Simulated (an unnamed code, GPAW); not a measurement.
# How Mn2ZnAsP (model structure) absorbs and reflects light

Aim: the dielectric function of Mn2ZnAsP (model structure), and the optical constants that follow from it. The cell was made here by substitution or stacking, whether or not such a phase is known. It was built so: 1 of the 2 As atoms of the cell replaced by P in the P-3m1 structure of Mn2ZnAs2. The cell is first relaxed with the unnamed code.

Program: GPAW 26.7.0. Level of theory: DFT, LDA, plane-wave PAW (GPAW data sets), scalar-relativistic, RPA, optical limit. Results are calculated unless marked as measured.

**1. The structure**

Symmetry: P3m1, No. 156, trigonal system. Conventional cell: a = 4.030 Å, b = 4.030 Å, c = 6.461 Å, α = 90.00°, β = 90.00°, γ = 120.00°. Nearest to As lie 4 Mn at 2.49 to 2.57 Å and 3 Zn at 2.77 Å. Nearest to Zn lie 3 P at 2.77 Å and 3 As at 2.77 Å. Mn has 3 As at 2.49 Å and 1 P at 2.57 Å nearest. Nearest to Mn lie 3 P at 2.49 Å and 1 As at 2.57 Å. P has 4 Mn at 2.49 to 2.57 Å and 3 Zn at 2.77 Å nearest. 1 of the 2 As atoms of the cell replaced by P in the P-3m1 structure of Mn2ZnAs2. Farther neighbours are not listed.

**2. Relaxation**

Spectra hang on bond lengths, so the cell is first brought to its minimum.

This step: DFT, LDA, plane-wave PAW, default files, scalar-relativistic, relaxation (unnamed code).

input.yaml

```yaml
crystal:
  lattice:
    - [4.02961254, 0.0, 0.0]
    - [-2.01480627, 3.48974683, 0.0]
    - [0.0, 0.0, 6.46074984]
  atoms:
    - { symbol: As, position: [0.33333333, 0.66666667, 0.76793] }
    - { symbol: Zn, position: [0.0, 0.0, 0.0] }
    - { symbol: Mn, position: [0.66666667, 0.33333333, 0.63056], spin: 4.0 }
    - { symbol: Mn, position: [0.33333333, 0.66666667, 0.36944], spin: 4.0 }
    - { symbol: P, position: [0.66666667, 0.33333333, 0.23207] }
magnetization:
  spin_polarized: true
kpoints:
  mp_grid: { grid: [7, 7, 4] }
scf:
  occupations: { method: fermi_dirac, width: 0.05 }
hamiltonian:
  xc: lda
output:
  forces: true
  stress: true
relax:
  f_tol: 0.02
  max_steps: 50
  cell: {}
```

The run is started by

```bash
$ dft run input.yaml --threads 1 --pin off --max-ram 4096MiB --backend cpu --events-out ev --progress --plain --runs-dir out
```

Numbers of over 12 decimals in the logs are rounded to 6 here.

Output:

```text
Engine: dft, aarch64-unknown-linux-gnu
Pseudopotentials: kind: paw
Pseudopotential: As, paw, valence charge 15, recommended cutoff 420 eV (normal), As.paw
Pseudopotential: Zn, paw, valence charge 12, recommended cutoff 420 eV (normal), Zn.paw
Pseudopotential: Mn, paw, valence charge 15, recommended cutoff 420 eV (normal), Mn.paw
Pseudopotential: P, paw, valence charge 5, recommended cutoff 420 eV (normal), P.paw
Functional definition: SPW92
  exchange = slater_x
  correlation = pw_c
Crystal: 5 atoms, lattice volume = 90.853 Å³
Basis set: ecut = 420 eV, 1785 PW (Γ)
Bands: 42, of which v1, the nominal top of the filled ones, is band 31 counted from 1 (30 counted from 0)
Symmetry: 6 space group operations
Space group: P3m1 (ITA 156), of the structure as read, at distance tolerance 4.5e-5 Å
Magnetic group: BNS 156.49 (UNI 1279), of the structure as read, at distance tolerance 4.5e-5 Å
k-points: 28 of 196 (time reversal used)
Non-local potential: As, projectors of the file, l = 0: 2, l = 1: 2, l = 2: 3, l = 3: 1
Non-local potential: Zn, projectors of the file, l = 0: 2, l = 1: 2, l = 2: 3, l = 3: 1
Non-local potential: Mn, projectors of the file, l = 0: 3, l = 1: 2, l = 2: 3, l = 3: 1
Non-local potential: P, projectors of the file, l = 0: 2, l = 1: 2, l = 2: 2
PAW form: soft (Blöchl's): semilocal exchange-correlation on the pseudo side does not see the compensation charge
PAW frozen core: As, regenerated for the run's functional, and the local potential with it (the file was generated under x = pbe(κ = 0.804, μ = 0.219515), c = pbe(β = 0.066725))
PAW frozen core: Zn, regenerated for the run's functional, and the local potential with it (the file was generated under x = pbe(κ = 0.804, μ = 0.219515), c = pbe(β = 0.066725))
PAW frozen core: Mn, regenerated for the run's functional, and the local potential with it (the file was generated under x = pbe(κ = 0.804, μ = 0.219515), c = pbe(β = 0.066725))
PAW frozen core: P, regenerated for the run's functional, and the local potential with it (the file was generated under x = pbe(κ = 0.804, μ = 0.219515), c = pbe(β = 0.066725))
PAW one-centre angular grid: As, 590 points (default); XC on 64 Gauss nodes
PAW one-centre angular grid: Zn, 590 points (default); XC on 64 Gauss nodes
PAW one-centre angular grid: Mn, 590 points (default); XC on 64 Gauss nodes
PAW one-centre angular grid: P, 110 points (default); XC on 64 Gauss nodes
Initial density: superposition of atomic densities (chi_scale 0.1, normalization cell)
Starting moments: Σ|m| = 8 μB on 2 of 5 sites
Initial wavefunctions: pseudopotential atomic-orbital guess
Functional: x = slater, c = lda
SCF iter   1: F=—  HF=-16426.230818 eV  |F-HF|=—  |Δ(HF+E_count)|=         —  Δρ=2.13e-2 (↑1.59e-2 ↓2.13e-2)  dr2=3.24e0  dr2_m=3.57e-2  M=7.686 μB ∫|m|=7.870 μB  β_m=0.30  ethr=3.10e-3  ⟨swp⟩=6.8  Hψ=9101  notcnv=0  defer=2
Mixer restart at iter 1: flushing history
preconditioner: auto → Kerker (q_TF=auto, 2.560 Å⁻¹)  [metal: Δε(μ)=0.016 eV  Ē_g=7.674 eV  σ=0.050 eV  W_gap=0.08  n_scr=22 (ndim 8)  ℏωp=23.4 eV  f_vac=0.000  D(μ)=5.77/eV (n_scr^D=54)]
spin=Collinear: Kerker preconditioning applied to the charge; magnetization (m = ρ↑ − ρ↓) channel mixes plain (no charge-response kernel on spin).
SCF iter   2: F=—  HF=-16426.301036 eV  |F-HF|=—  |Δ(HF+E_count)|=   7.02e-2  Δρ=1.74e-2 (↑1.09e-2 ↓1.74e-2)  dr2=2.16e0  dr2_m=3.19e-2  M=7.519 μB ∫|m|=7.754 μB  β_m=0.56  ethr=3.10e-3  ⟨swp⟩=2.0  Hψ=3539  notcnv=0  defer=157
SCF iter   3: F=—  HF=-16426.815558 eV  |F-HF|=—  |Δ(HF+E_count)|=   5.15e-1  Δρ=1.47e-2 (↑1.04e-2 ↓1.47e-2)  dr2=1.05e0  dr2_m=7.32e-2  M=7.112 μB ∫|m|=7.445 μB  β_m=0.58  ethr=3.10e-3  ⟨swp⟩=3.1  Hψ=3772  notcnv=0  defer=165
SCF iter   4: F=—  HF=-16426.696507 eV  |F-HF|=—  |Δ(HF+E_count)|=   1.19e-1  Δρ=1.29e-2 (↑1.29e-2 ↓9.44e-3)  dr2=1.51e-1  dr2_m=8.24e-2  M=6.622 μB ∫|m|=7.069 μB  β_m=0.80  ethr=1.69e-3  ⟨swp⟩=2.9  Hψ=4275  notcnv=0  defer=159
SCF iter   5: F=—  HF=-16426.790880 eV  |F-HF|=—  |Δ(HF+E_count)|=         —  Δρ=1.27e-2 (↑5.81e-3 ↓1.27e-2)  dr2=9.25e-2  dr2_m=6.41e-2  M=6.140 μB ∫|m|=6.641 μB  β_m=0.80  ethr=2.44e-4  ⟨swp⟩=3.2  Hψ=5231  notcnv=0  defer=162
Mixer restart at iter 5: flushing history
SCF iter   6: F=—  HF=-16426.800306 eV  |F-HF|=—  |Δ(HF+E_count)|=   9.43e-3  Δρ=1.54e-2 (↑1.54e-2 ↓5.12e-3)  dr2=1.03e-1  dr2_m=7.27e-2  M=5.901 μB ∫|m|=6.412 μB  β_m=0.86  ethr=1.49e-4  ⟨swp⟩=3.0  Hψ=4819  notcnv=0  defer=162
SCF iter   7: F=—  HF=-16426.780110 eV  |F-HF|=—  |Δ(HF+E_count)|=   2.02e-2  Δρ=7.18e-3 (↑7.18e-3 ↓3.07e-3)  dr2=7.16e-2  dr2_m=5.17e-3  M=6.038 μB ∫|m|=6.549 μB  β_m=0.71  ethr=1.49e-4  ⟨swp⟩=3.0  Hψ=5257  notcnv=0  defer=153
SCF iter   8: F=—  HF=-16426.756678 eV  |F-HF|=—  |Δ(HF+E_count)|=   2.34e-2  Δρ=1.16e-3 (↑1.16e-3 ↓2.60e-4)  dr2=2.21e-3  dr2_m=2.89e-4  M=5.967 μB ∫|m|=6.479 μB  β_m=0.66  ethr=1.16e-4  ⟨swp⟩=2.0  Hψ=3712  notcnv=0  defer=153
SCF iter   9: F=—  HF=-16426.756277 eV  |F-HF|=—  |Δ(HF+E_count)|=   4.00e-4  Δρ=2.85e-4 (↑2.85e-4 ↓2.65e-4)  dr2=6.92e-4  dr2_m=7.05e-6  M=5.961 μB ∫|m|=6.473 μB  β_m=0.64  ethr=3.56e-6  ⟨swp⟩=2.0  Hψ=3903  notcnv=0  defer=151
SCF iter  10: F=—  HF=-16426.756135 eV  |F-HF|=—  |Δ(HF+E_count)|=   1.42e-4  Δρ=2.14e-4 (↑1.65e-4 ↓2.14e-4)  dr2=3.16e-5  dr2_m=2.62e-5  M=5.970 μB ∫|m|=6.479 μB  β_m=0.67  ethr=1.12e-6  ⟨swp⟩=2.0  Hψ=3055  notcnv=0  defer=151
SCF iter  11: F=—  HF=-16426.756151 eV  |F-HF|=—  |Δ(HF+E_count)|=   1.64e-5  Δρ=1.14e-4 (↑9.13e-5 ↓1.14e-4)  dr2=4.35e-5  dr2_m=3.42e-7  M=5.974 μB ∫|m|=6.483 μB  β_m=0.83  ethr=5.10e-8  ⟨swp⟩=2.0  Hψ=3671  notcnv=0  defer=151
SCF iter  12: F=—  HF=-16426.756159 eV  |F-HF|=—  |Δ(HF+E_count)|=   7.31e-6  Δρ=8.41e-5 (↑8.41e-5 ↓2.94e-5)  dr2=9.68e-6  dr2_m=9.49e-7  M=5.979 μB ∫|m|=6.487 μB  β_m=0.76  ethr=5.10e-8  ⟨swp⟩=2.5  Hψ=4097  notcnv=0  defer=151
SCF iter  13: F=—  HF=-16434.041738 eV  |F-HF|=—  |Δ(HF+E_count)|=         —  Δρ=2.34e-1 (↑2.34e-1 ↓2.22e-1)  dr2=1.62e-1  dr2_m=4.33e1  M=0.492 μB ∫|m|=6.714 μB  β_m=1.00  ethr=1.56e-8  ⟨swp⟩=2.0  Hψ=4059  notcnv=0  defer=151
Mixer restart at iter 13: flushing history
SCF iter  14: F=—  HF=-16427.392279 eV  |F-HF|=—  |Δ(HF+E_count)|=    6.65e0  Δρ=4.80e-2 (↑1.40e-2 ↓4.80e-2)  dr2=8.99e-1  dr2_m=7.83e-1  M=0.135 μB ∫|m|=7.476 μB  β_m=0.76  ethr=8.06e-5  ⟨swp⟩=4.8  Hψ=6121  notcnv=0  defer=151
SCF iter  15: F=—  HF=-16427.215949 eV  |F-HF|=—  |Δ(HF+E_count)|=   1.76e-1  Δρ=1.89e-2 (↑1.89e-2 ↓1.79e-2)  dr2=1.00e0  dr2_m=4.76e-3  M=0.108 μB ∫|m|=7.420 μB  β_m=0.66  ethr=8.06e-5  ⟨swp⟩=4.9  Hψ=7259  notcnv=0  defer=133
[...]
SCF iter  13: F=—  HF=-16428.610678 eV  |F-HF|=—  |Δ(HF+E_count)|=   9.79e-6  Δρ=1.17e-4 (↑1.17e-4 ↓1.13e-4)  dr2=2.41e-5  dr2_m=1.52e-7  M=-1.978 μB ∫|m|=2.249 μB  β_m=0.71  ethr=7.95e-8  ⟨swp⟩=2.0  Hψ=3733  notcnv=0  defer=164
SCF iter  14: F=—  HF=-16428.610660 eV  |F-HF|=—  |Δ(HF+E_count)|=   1.78e-5  Δρ=2.78e-5 (↑2.78e-5 ↓2.28e-5)  dr2=1.19e-6  dr2_m=4.00e-8  M=-1.978 μB ∫|m|=2.249 μB  β_m=0.70  ethr=3.89e-8  ⟨swp⟩=2.0  Hψ=3558  notcnv=0  defer=164
SCF iter  15: F=—  HF=-16428.610662 eV  |F-HF|=—  |Δ(HF+E_count)|=         —  Δρ=2.71e-5 (↑2.71e-5 ↓1.43e-5)  dr2=4.79e-7  dr2_m=2.13e-7  M=-1.978 μB ∫|m|=2.249 μB  ethr=1.92e-9  ⟨swp⟩=2.0  Hψ=3644  notcnv=0  defer=164
Mixer restart at iter 15: flushing history
SCF iter  16: F=—  HF=-16428.610659 eV  |F-HF|=—  |Δ(HF+E_count)|=         —  Δρ=2.56e-5 (↑1.66e-5 ↓2.56e-5)  dr2=1.07e-6  dr2_m=3.71e-8  M=-1.976 μB ∫|m|=2.247 μB  β_m=0.70  ethr=1.25e-9  ⟨swp⟩=3.4  Hψ=6487  notcnv=0
SCF iter  17: F=—  HF=-16428.610662 eV  |F-HF|=—  |Δ(HF+E_count)|=   3.17e-6  Δρ=2.19e-5 (↑2.19e-5 ↓1.39e-5)  dr2=1.07e-6  dr2_m=3.69e-8  M=-1.976 μB ∫|m|=2.247 μB  β_m=0.70  ethr=1.25e-9  ⟨swp⟩=2.0  Hψ=3922  notcnv=0
SCF iter  18: F=—  HF=-16428.610663 eV  |F-HF|=—  |Δ(HF+E_count)|=   1.22e-6  Δρ=2.18e-5 (↑2.18e-5 ↓9.32e-6)  dr2=7.05e-7  dr2_m=1.01e-7  M=-1.976 μB ∫|m|=2.247 μB  β_m=0.85  ethr=1.25e-9  ⟨swp⟩=2.0  Hψ=3245  notcnv=0
SCF iter  19: F=—  HF=-16428.610664 eV  |F-HF|=—  |Δ(HF+E_count)|=   8.72e-7  Δρ=2.12e-5 (↑2.12e-5 ↓1.24e-5)  dr2=5.34e-7  dr2_m=1.45e-7  M=-1.977 μB ∫|m|=2.248 μB  β_m=0.93  ethr=1.14e-9  ⟨swp⟩=2.0  Hψ=3250  notcnv=0
SCF iter  20: F=—  HF=-16428.610664 eV  |F-HF|=—  |Δ(HF+E_count)|=   4.41e-7  Δρ=1.32e-5 (↑6.61e-6 ↓1.32e-5)  dr2=5.25e-8  dr2_m=5.07e-8  M=-1.977 μB ∫|m|=2.249 μB  β_m=0.77  ethr=8.62e-10  ⟨swp⟩=2.3  Hψ=3841  notcnv=0
SCF iter  21: F=—  HF=-16428.610664 eV  |F-HF|=—  |Δ(HF+E_count)|=   7.08e-8  Δρ=5.30e-6 (↑3.75e-6 ↓5.30e-6)  dr2=7.21e-8  dr2_m=8.41e-10  M=-1.977 μB ∫|m|=2.248 μB  β_m=0.65  ethr=8.47e-11  ⟨swp⟩=2.0  Hψ=4136  notcnv=0
SCF iter  22: F=—  HF=-16428.610664 eV  |F-HF|=—  |Δ(HF+E_count)|=   7.86e-8  Δρ=8.40e-7 (↑6.44e-7 ↓8.40e-7)  dr2=4.37e-10  dr2_m=2.63e-10  M=-1.977 μB ∫|m|=2.249 μB  β_m=0.82  ethr=8.47e-11  ⟨swp⟩=2.1  Hψ=3967  notcnv=0
SCF iter  23: F=—  HF=-16428.610664 eV  |F-HF|=—  |Δ(HF+E_count)|=  6.55e-11  Δρ=4.81e-7 (↑2.62e-7 ↓4.81e-7)  dr2=3.44e-10  dr2_m=4.11e-11  M=-1.977 μB ∫|m|=2.249 μB  β_m=0.81  ethr=1.00e-12  ⟨swp⟩=2.0  Hψ=3644  notcnv=0
SCF iter  24: F=—  HF=-16428.610664 eV  |F-HF|=—  |Δ(HF+E_count)|=  3.27e-11  Δρ=2.10e-7 (↑2.10e-7 ↓2.06e-7)  dr2=6.25e-11  dr2_m=2.17e-11  M=-1.977 μB ∫|m|=2.249 μB  β_m=0.90  ethr=1.00e-12  ⟨swp⟩=2.0  Hψ=3240  notcnv=0
SCF iter  25: F=—  HF=-16428.610664 eV  |F-HF|=—  |Δ(HF+E_count)|=  1.09e-11  Δρ=6.49e-8 (↑6.49e-8 ↓2.35e-8)  dr2=7.01e-12  dr2_m=5.67e-13  M=-1.977 μB ∫|m|=2.249 μB  β_m=0.95  ethr=1.00e-12  ⟨swp⟩=1.5  Hψ=2448  notcnv=0
SCF iter  26: F=—  HF=-16428.610664 eV  |F-HF|=—  |Δ(HF+E_count)|=  3.64e-12  Δρ=1.34e-7 (↑3.57e-8 ↓1.34e-7)  dr2=1.12e-11  dr2_m=2.70e-12  M=-1.977 μB ∫|m|=2.249 μB  β_m=0.70  ethr=1.00e-12  ⟨swp⟩=1.0  Hψ=2353  notcnv=0
SCF iter  27: F=—  HF=-16428.610664 eV  |F-HF|=—  |Δ(HF+E_count)|=    0.00e0  Δρ=2.24e-8 (↑1.56e-8 ↓2.24e-8)  dr2=1.20e-12  dr2_m=1.79e-14  M=-1.977 μB ∫|m|=2.249 μB  β_m=0.78  ethr=1.00e-12  ⟨swp⟩=1.0  Hψ=2353  notcnv=0
SCF iter  28: F=—  HF=-16428.610664 eV  |F-HF|=—  |Δ(HF+E_count)|=  1.09e-11  Δρ=1.92e-8 (↑1.09e-8 ↓1.92e-8)  dr2=5.10e-13  dr2_m=2.36e-14  M=-1.977 μB ∫|m|=2.249 μB  β_m=0.60  ethr=1.00e-12  ⟨swp⟩=1.0  Hψ=2354  notcnv=0
SCF iter  29: F=—  HF=-16428.610664 eV  |F-HF|=—  |Δ(HF+E_count)|=    0.00e0  Δρ=1.36e-7 (↑1.36e-7 ↓1.16e-7)  dr2=6.42e-11  dr2_m=9.81e-14  M=-1.977 μB ∫|m|=2.249 μB  β_m=0.75  ethr=1.00e-12  ⟨swp⟩=1.0  Hψ=2353  notcnv=0
SCF iter  30: F=-16428.610664 eV  HF=-16428.610664 eV  |F-HF|=1.46e-11  |Δ(HF+E_count)|=  7.28e-12  Δρ=7.13e-8 (↑7.13e-8 ↓6.01e-8)  dr2=1.76e-11  dr2_m=2.95e-14  M=-1.977 μB ∫|m|=2.249 μB  ethr=1.00e-12  ⟨swp⟩=1.2  Hψ=4953  notcnv=0
SCF 11 converged in 30 iterations: F = -16428.610664 eV  dr2 = 1.76e-11
relax step  11: F+E_penalty+E_count = -16428.61066449 eV  Δ(F+E_penalty+E_count) = +3.494e-3 eV  max|allowed force component| = 1.098e-2 eV/Å  Δτ_max = 0.0000 Å  P = +0.006 GPa  Ω = 70.445 Å³  stress off target by 1.10e-2 GPa  SCF on the basis re-selected at this cell (its energy is not comparable with the rows above)  (30 SCF iters)
basis re-selected at this cell: Δ(F+E_penalty+E_count) = +3.494e-3 eV, ΔP = -0.024 GPa vs the last step (what re-selecting the basis moved, of the pressure what is left beyond the Pulay correction that the steps carried, after the strain that the cell walked since its last selection, with what the two solves' SCF thresholds leave and, on support functions, any second-order correction that the steps lacked; it is no measure of the basis error at this ecutwfc). The dense FFT grid was sized anew with the basis: this SCF ran on 25×25×40 points, the steps before it on 27×27×45, so part of this shift can come from that change (see relax.cell in the input reference). [rest of the remark cut]
SCF converged after 30 iterations
Magnetization: -1.9775 μB (30.0113 up, 31.9887 down)
Absolute magnetization: 2.2488 μB (∫|ρ↑−ρ↓|, with the PAW one-centre terms)
Spin contamination: 0.0366 ħ² per cell (⟨S²⟩ above its minimum at these occupations)
Per-site moments (μB) at R_I (Å): [(0.037272, 0.933414), (0.00732439, 1.034438), (-1.042218, 0.877894), (-0.805265, 0.906260), (0.034646, 0.877894)]
Free energy (F): -16428.610664 eV
Harris-Foulkes:  -16428.610664 eV  (|F-HF|=1.46e-11)
Internal energy: -16428.573241 eV  (E = F + TS)
E sigma→0 (E₀):  -16428.591953 eV
Entropy (-TS):   -0.037423 eV (-7.485 meV/atom)
Fermi energy:    13.676599 eV
--- Per-component energies (eV) ---
  E_band       = -572.342691
  E_kinetic    = 937.607056
  E_local      = -7549.299545  (includes V_loc(G=0)·N_el)
  E_nonlocal   = 476.959297
  E_hartree    = 3418.203129
  E_xc         = -508.901437
  E_vxc        = -494.274965  (∫ρ·V_xc dr)
  E_paw        = -6536.074190  (= ΣΔE_a)
  E_vpaw       = -779.740378  (= ΣTr[D̂ρ^β])
  E_aug_tail   = -0.000376  (compensation charges beyond the density's cutoff)
  E_ewald      = -6671.584803
  E_core_change = 4.517629  (= ΣΔE_core)
  E_smearing   = -0.037423  (= −TS)
  E_closure    = -0.000000  (closes the sum)
  Σ components = -16428.610664   (vs F -16428.610664, Δ=0.00e0)
--- Forces (eV/Å), atoms counted from 1 ---
  atom   1  As     0.00000000     0.00000000    -0.01097972
  atom   2  Zn     0.00000000     0.00000000    -0.00802650
  atom   3  Mn    -0.00000000    -0.00000000     0.00612408
  atom   4  Mn    -0.00000000     0.00000000     0.00551505
  atom   5  P      0.00000000    -0.00000000     0.00737199
  max |Σ_I F_I| component: 4.91e-6 eV/Å
--- Stress (GPa, compression-positive) ---
        0.011047      -0.000000       0.000000
       -0.000000       0.011047      -0.000000
        0.000000      -0.000000      -0.003362
  P = ⅓ Tr σ = 0.0062 GPa (0.062 kbar)
--- Relaxed structure (10 steps of the walk, 10 accepted, 1 SCFs on fresh bases) ---
  F+E_penalty+E_count = -16428.61066449 eV   max|allowed force component| = 1.098e-2 eV/Å   (the final SCF, on the basis selected at the relaxed cell)
  cell:  # Å, volume = 70.4446 Å³
    - [3.718777, 0, -8.61326909949233e-17]
    - [-1.859389, 3.220556, 4.3066345497461654e-17]
    - [-1.3809808357626393e-16, 0, 5.881888]
  atoms:
    - { symbol: As, position: [0.333333, 0.666667, 0.742502] }
    - { symbol: Zn, position: [7.995127851693212e-18, 0, 0.038898] }
    - { symbol: Mn, position: [0.666667, 0.333333, 0.621018] }
    - { symbol: Mn, position: [0.333333, 0.666667, 0.338391] }
    - { symbol: P, position: [0.666667, 0.333333, 0.259191] }
```

It took 6.6 min on 1 thread of Arm Neoverse V2, shared host; peak memory 0.53 GiB.

The steps of the relaxation:

```
step  energy less that of the first step (eV)  largest force component (eV/Å)  pressure (GPa)  volume (Å³)
   1                                   0.0000                          1.3781          -12.06        90.85
   2                                  -0.8472                          1.3825           -7.42        79.83
   3                                  -0.9192                          4.5705            1.85        71.75
   4                                  -1.3835                          0.7346           -0.77        71.37
   5                                  -1.4309                          0.4614           -0.07        70.80
   6                                  -1.4800                          0.5920            1.04        70.33
   7                                  -1.5031                          0.1057           -0.83        70.97
   8                                  -1.5049                          0.0397            0.57        70.22
   9                                  -1.5055                          0.0155            0.04        70.46
  10                                  -1.5056                          0.0112            0.03        70.44
 11*                                  -1.5021                          0.0110            0.01        70.44
```

Relaxation steps marked * repeat the geometry before them on a plane-wave basis chosen anew for their cell, so energy and pressure can jump there.

The run keeps the 6 symmetry operations that it works with, so distortions that break them were not tested.

```
conventional cell, symmetrised  before  after   change
                         a (Å)   4.030  3.719   -7.7 %
                         b (Å)   4.030  3.719   -7.7 %
                         c (Å)   6.461  5.882   -9.0 %
              volume (Å³/atom)   18.17  14.09  -22.5 %
```

The atoms that moved most (Å, as changes of fractional coordinates times the final cell):

```
atom     dx     dy      dz  length
 Zn2  0.000  0.000   0.229   0.229
 Mn4  0.000  0.000  -0.183   0.183
  P5  0.000  0.000   0.160   0.160
 As1  0.000  0.000  -0.150   0.150
 Mn3  0.000  0.000  -0.056   0.056
```

Final coordinates:

```xyz
5
Lattice="3.7188 0.0000 0.0000 -1.8594 3.2206 0.0000 0.0000 0.0000 5.8819" Properties=species:S:1:pos:R:3 pbc="T T T"
As    0.0000    2.1470    4.3673
Zn    0.0000    0.0000    0.2288
Mn    1.8594    1.0735    3.6528
Mn    0.0000    2.1470    1.9904
P     1.8594    1.0735    1.5245
```

The relaxation ends with a largest force component of 0.011 eV/Å and a pressure of 0.01 GPa.

[end of part 1 of 3]

[Machine, clock and banner lines and Python warnings are left out of the logs.]

[Logs are printed without paths, hosts, clocks, repeated set-up lines and the standing remarks that a program may print on its own settings, such as how far it seeks lower states.]

[Hosts, paths, dates, database ids (printed as entryN), source tags and the programs' standing remarks are cut or masked in the printed files.]
